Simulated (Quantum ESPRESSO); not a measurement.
# Magnetic state of Cr2HgS4 from several starts

A self-consistent run ends on one state, which hangs on the start. Several orders of Cr2HgS4 are started in Quantum ESPRESSO and their energies compared.

Main program and level: Quantum ESPRESSO 7.5; PBE with U = 3.5 eV on Cr d (ortho-atomic projectors); plane waves with GBRV 1.5 PBE potentials, no spin-orbit coupling.

Most raw output is cut from this account.

**1. Set-up**

Symmetry: Fd-3m, No. 227, cubic system. The conventional cell has a = 10.300 Å, b = 10.300 Å, c = 10.300 Å, α = 90.00°, β = 90.00°, γ = 90.00°. Cr has 6 S at 2.42 Å nearest. Nearest to Hg lie 4 S at 2.51 Å. Nearest to S lie 3 Cr at 2.42 Å and 1 Hg at 2.51 Å. Farther neighbours and most contacts between anions are not listed.

The cell comes from Materials Project 2023-11-01, a database of computed structures, and need not be the stable phase.

**2. Start 1: ferro ++++**

The signs are those of the starting moments on the seeded atoms, the atoms that are given a moment.

Contents of pw.in:

```
&CONTROL
  calculation = 'scf'
  prefix = 'pwscf'
  outdir = './tmp'
  pseudo_dir = './pseudo'
  disk_io = 'nowf'
  tprnfor = .true.
  tstress = .true.
/
&SYSTEM
  ibrav = 0
  celldm(1) = 8
  nat = 14
  ntyp = 3
  ecutwfc = 40
  ecutrho = 280
  nbnd = 88
  occupations = 'smearing'
  smearing = 'fd'
  degauss = 0.00734986
  nspin = 2
  starting_magnetization(1) = 0.2143
  starting_magnetization(2) = 0
  starting_magnetization(3) = 0
/
&ELECTRONS
  conv_thr = 2.8d-08
  electron_maxstep = 150
  mixing_beta = 0.3
/
ATOMIC_SPECIES
Cr     51.9961 cr_pbe_v1.5.uspp.F.UPF
Hg    200.5920 hg_pbe_v1.uspp.F.UPF
S      32.0600 s_pbe_v1.4.uspp.F.UPF
CELL_PARAMETERS alat
   0.0000000000000    1.2165691978712    1.2165691978712
   1.2165691978712    0.0000000000000    1.2165691978712
   1.2165691978712    1.2165691978712    0.0000000000000
ATOMIC_POSITIONS crystal
Cr      0.1250000000    0.1250000000    0.1250000000
Cr      0.6250000000    0.1250000000    0.1250000000
Cr      0.1250000000    0.1250000000    0.6250000000
Cr      0.1250000000    0.6250000000    0.1250000000
Hg      0.5000000000    0.5000000000    0.5000000000
Hg      0.7500000000    0.7500000000    0.7500000000
S       0.8909255100    0.3272234700    0.8909255100
S       0.3590744900    0.3590744900    0.9227765300
S       0.3590744900    0.3590744900    0.3590744900
S       0.9227765300    0.3590744900    0.3590744900
S       0.8909255100    0.8909255100    0.8909255100
S       0.3272234700    0.8909255100    0.8909255100
S       0.3590744900    0.9227765300    0.3590744900
S       0.8909255100    0.8909255100    0.3272234700
K_POINTS automatic
6 6 6 0 0 0
HUBBARD {ortho-atomic}
U Cr-3d 3.5000
```

Launch:

```
> OMP_NUM_THREADS=1 mpirun -n 4 pw.x -nk 4 -in pw.in > pw.out
```

Run time: 8.2 min. Hardware: 4 MPI ranks of Intel Xeon at 2.70GHz, shared host; peak memory 1.7 GiB; 33 min of CPU time.

Spin moment in the atom's sphere by atom:

```
atom  spin moment in the atom's sphere (μB)
 Cr1                                   2.97
 Cr2                                   2.97
 Cr3                                   2.97
 Cr4                                   2.97
 Hg5                                  -0.01
 Hg6                                  -0.01
  S7                                  -0.14
  S8                                  -0.14
  S9                                  -0.14
 S10                                  -0.14
 S11                                  -0.14
 S12                                  -0.14
 S13                                  -0.14
 S14                                  -0.14
```

Read from the output:

* smearing term TS: 0.004128 eV
* pressure: 3.516 GPa
* magnetization: 12.00 μB
* absolute magnetization: 15.09 μB
* final state: ferromagnetic

Spin density in the ac plane at fractional y = 0.327, with atoms of S within 0.2 Å of it.

Ten even steps from '0' (-0.056 e/Å³) to '9' (0.077 e/Å³), each cell a mean:
```
46754111124676420013
24554211213455421111
03444322212344420110
02344433333344431010
22344443343344433222
44444444444444444444
65544444444444444456
88654444444444444457
89854334444444433346
68864223444444433234
46653112344444443112
14543112234444433221
02343101223444433211
01344200112344443211
11344321112344444321
33344443334444444444
65444444456554444455
88643333568865433457
89853112468985422346
78863100146886420024
```
Columns run along a (7.3 Å), rows up along c (7.3 Å). Atoms in or near the plane, at fractional coordinates: S at (0.89, 0.89), S at (0.36, 0.92), S at (0.36, 0.36), S at (0.92, 0.36).

Valence density in the ac plane at fractional y = 0.327, with atoms of S within 0.2 Å of it. It is the smooth field of the valence electrons, not physical close to the nuclei.

Ten even steps from '0' (0.0 e/Å³) to '9' (1.1 e/Å³), each cell a mean:
```
21014975883101389796
51002696695100279779
72000278895200138777
73000025774100014899
62000001332100001378
32000000121100000123
11000000122100000001
11000000123320000000
11111211124531111211
11123554223432124553
41125998632222237998
83114976862111137868
95112786684100015865
96211378795100002797
95210137995200000269
53210012453100000024
22111111122100000001
11112221111100000000
11123565311111223211
11125999841111367752
```
Columns run along a (7.3 Å), rows up along c (7.3 Å). Atoms in or near the plane, at fractional coordinates: S at (0.89, 0.89), S at (0.36, 0.92), S at (0.36, 0.36), S at (0.92, 0.36).

**3. Run 2, typed as antiferro ++−−**

Edit pw.in of step 2 so:

```diff
@@ -13,6 +13,6 @@
   nat = 14
-  ntyp = 3
+  ntyp = 4
   ecutwfc = 40
   ecutrho = 280
-  nbnd = 88
+  nbnd = 82
   occupations = 'smearing'
@@ -22,4 +22,5 @@
   starting_magnetization(1) = 0.2143
-  starting_magnetization(2) = 0
+  starting_magnetization(2) = -0.2143
   starting_magnetization(3) = 0
+  starting_magnetization(4) = 0
 /
@@ -31,3 +32,4 @@
 ATOMIC_SPECIES
-Cr     51.9961 cr_pbe_v1.5.uspp.F.UPF
+Cr1    51.9961 cr_pbe_v1.5.uspp.F.UPF
+Cr2    51.9961 cr_pbe_v1.5.uspp.F.UPF
 Hg    200.5920 hg_pbe_v1.uspp.F.UPF
@@ -39,6 +41,6 @@
 ATOMIC_POSITIONS crystal
-Cr      0.1250000000    0.1250000000    0.1250000000
-Cr      0.6250000000    0.1250000000    0.1250000000
-Cr      0.1250000000    0.1250000000    0.6250000000
-Cr      0.1250000000    0.6250000000    0.1250000000
+Cr1     0.1250000000    0.1250000000    0.1250000000
+Cr1     0.6250000000    0.1250000000    0.1250000000
+Cr2     0.1250000000    0.1250000000    0.6250000000
+Cr2     0.1250000000    0.6250000000    0.1250000000
 Hg      0.5000000000    0.5000000000    0.5000000000
@@ -56,2 +58,3 @@
 HUBBARD {ortho-atomic}
-U Cr-3d 3.5000
+U Cr1-3d 3.5000
+U Cr2-3d 3.5000
```

Run time: 24 min. Hardware: 4 MPI ranks; peak memory 2.4 GiB.

Spin moment in the atom's sphere by atom:

```
atom  spin moment in the atom's sphere (μB)
 Cr1                                   2.91
 Cr2                                   2.91
 Cr3                                  -2.91
 Cr4                                  -2.91
 Hg5                                   0.00
 Hg6                                   0.00
  S7                                  -0.04
  S8                                  -0.04
  S9                                   0.04
 S10                                   0.04
 S11                                   0.04
 S12                                   0.04
 S13                                  -0.04
 S14                                  -0.04
```

This step gave:

```
smearing term TS       : 0.001833 eV
pressure               : 3.559 GPa
magnetization          : 0 μB
absolute magnetization : 14.33 μB
final state            : antiferromagnetic
```

Spin density in the ac plane at fractional y = 0.327, with atoms of S within 0.2 Å of it.

Ten even steps from '_' (-0.076 e/Å³) to '@' (0.075 e/Å³), each cell a mean:
```
++**##**==::::==::::==**##**==::--==::--
--++**++==::::==--..--++**++==::..==--..
::==++++====--==**==--==++++==--::====--
======++++====++****======++======++%%##
**============++++++++============++##%%
++============++++++++++++==========++++
----========++++++++++++++++++========--
....::======++++++========++++++====--::
____..--==++++++++==========++++++====--
::....--==++++++++++========++++++++++==
++--::--++######**++++====++++++**####**
##++====**%%##****++++++++++++++******##
%%##++++++####++====++++++++++++++==++++
==**++++++****--::..====++++++++==--..::
::==++====++++==....--==++++++++====::..
====++================++++++++++++++++==
****++++======++++******++++++++++++****
%%%%**++++====++++##%%%%##**++++++++**##
@@@@%%**++======++**%%@@%%**++====++++##
##@@%%**==--------++##%%%%**++========++
```
Columns run along a (7.3 Å), rows up along c (7.3 Å). Atoms in or near the plane, at fractional coordinates: S at (0.89, 0.89), S at (0.36, 0.92), S at (0.36, 0.36), S at (0.92, 0.36).

Valence density in the ac plane at fractional y = 0.327, with atoms of S within 0.2 Å of it. It is the smooth field of the valence electrons, not physical close to the nuclei.

Values in e/Å³, 11 rows by 16 columns, each cell a mean:
```
0.4 0.2 0.2 0.4 1.0 0.8 0.8 1.0 0.4 0.2 0.1 0.3 0.9 0.9 1.0 0.9
0.8 0.2 0.1 0.1 0.4 0.8 0.9 1.0 0.5 0.2 0.1 0.1 0.5 0.9 0.9 0.9
0.6 0.2 0.1 0.0 0.1 0.2 0.4 0.4 0.3 0.1 0.1 0.0 0.1 0.3 0.7 0.9
0.2 0.2 0.1 0.1 0.0 0.1 0.1 0.2 0.3 0.2 0.1 0.0 0.0 0.1 0.1 0.2
0.2 0.2 0.2 0.2 0.2 0.2 0.2 0.3 0.5 0.5 0.3 0.1 0.2 0.2 0.2 0.2
0.3 0.2 0.2 0.5 0.8 0.8 0.6 0.3 0.3 0.4 0.3 0.3 0.4 0.8 0.9 0.7
0.9 0.4 0.2 0.4 1.0 0.8 0.8 0.8 0.3 0.2 0.1 0.2 0.4 0.9 0.8 0.9
1.0 0.6 0.2 0.2 0.5 0.8 0.9 1.1 0.5 0.2 0.1 0.1 0.1 0.4 0.9 0.9
0.6 0.4 0.2 0.1 0.1 0.3 0.5 0.6 0.4 0.2 0.1 0.0 0.0 0.1 0.3 0.5
0.2 0.2 0.2 0.2 0.3 0.3 0.2 0.2 0.2 0.1 0.1 0.1 0.1 0.1 0.1 0.2
0.2 0.2 0.2 0.5 0.9 0.9 0.8 0.4 0.2 0.2 0.2 0.3 0.6 0.7 0.5 0.3
```
Columns run along a (7.3 Å), rows up along c (7.3 Å). Atoms in or near the plane, at fractional coordinates: S at (0.89, 0.89), S at (0.36, 0.92), S at (0.36, 0.36), S at (0.92, 0.36).

**4. Start 3: ferri +++−**

Edit pw.in of step 3 so:

```diff
@@ -16,3 +16,3 @@
   ecutrho = 280
-  nbnd = 82
+  nbnd = 85
   occupations = 'smearing'
@@ -43,3 +43,3 @@
 Cr1     0.6250000000    0.1250000000    0.1250000000
-Cr2     0.1250000000    0.1250000000    0.6250000000
+Cr1     0.1250000000    0.1250000000    0.6250000000
 Cr2     0.1250000000    0.6250000000    0.1250000000
```

Elapsed: 13 min, on 4 MPI ranks; peak memory 2.1 GiB.

Spin moment in the atom's sphere by atom:

```
atom  spin moment in the atom's sphere (μB)
 Cr1                                   2.94
 Cr2                                   2.94
 Cr3                                   2.94
 Cr4                                  -2.88
 Hg5                                   0.00
 Hg6                                   0.00
  S7                                  -0.14
  S8                                  -0.05
  S9                                  -0.05
 S10                                  -0.05
 S11                                  -0.05
 S12                                  -0.05
 S13                                  -0.14
 S14                                  -0.05
```

This step gave:

* smearing term TS: 0.002297 eV
* pressure: 3.560 GPa
* magnetization: 6 μB
* absolute magnetization: 14.52 μB
* final state: ferrimagnetic

**5. The states side by side**

An order is kept where moments of 0.15 μB or more survive with the typed signs; meshes match where a doubled cell samples the same k points as the first cell.

Ferrimagnetic means that a moment over 0.15 μB on a transition or rare-earth metal, induced ones included, opposes the net moment. Orders:

```
         start        final state  typed order kept  energy over the lowest (meV a seeded atom)  largest site moment (μB)  net moment (μB a cell of the first run)  mesh matched  CPU time (s)
    ferro ++++      ferromagnetic               yes                                           0                     2.975                                       12           yes          1960
antiferro ++--  antiferromagnetic               yes                                       61.38                     2.915                                        0           yes          5730
    ferri +++-      ferrimagnetic               yes                                       46.08                     2.945                                        6           yes          3078
```

**6. Occupations of the corrected shells in the lowest state**

Occupations of the Hubbard shells:

```
block  type  shell  spin  electrons             occupation numbers
    1    Cr     3d    up      3.856  0.463 0.463 0.969 0.980 0.980
    1    Cr     3d  down     0.5041  0.033 0.033 0.038 0.200 0.200
    2    Cr     3d    up      3.856  0.463 0.463 0.969 0.980 0.980
    2    Cr     3d  down     0.5041  0.033 0.033 0.038 0.200 0.200
    3    Cr     3d    up      3.856  0.463 0.463 0.969 0.980 0.980
    3    Cr     3d  down     0.5041  0.033 0.033 0.038 0.200 0.200
    4    Cr     3d    up      3.856  0.463 0.463 0.969 0.980 0.980
    4    Cr     3d  down     0.5041  0.033 0.033 0.038 0.200 0.200
```

**7. Outcome**

| Item | Value |
| --- | --- |
| lowest state found | ferromagnetic (from ferro ++++) |
| largest site moment | 2.97 μB |
| next state with moments | ferrimagnetic, 46.1 meV a seeded atom higher |

What this shows: Only these 3 starts were compared; other wavevectors, canted and longer-period orders were not. Energies are free energies at an electronic temperature of 1160 K, which lowers moments and differences where the moments are itinerant.

[Logs and program files are shortened in this print: banners, set-up blocks, solver, clock and traceback lines can be left out without a mark of their own.]

[Logs are printed without paths, hosts, clocks, repeated set-up lines and the standing remarks that a program may print on its own settings, such as how far it seeks lower states.]

[Hosts, paths, dates, database ids (printed as entryN), source tags and the programs' standing remarks are cut or masked in the printed files.]

[Where a cell is said to come from a database of computed structures, the database is the Materials Project.]
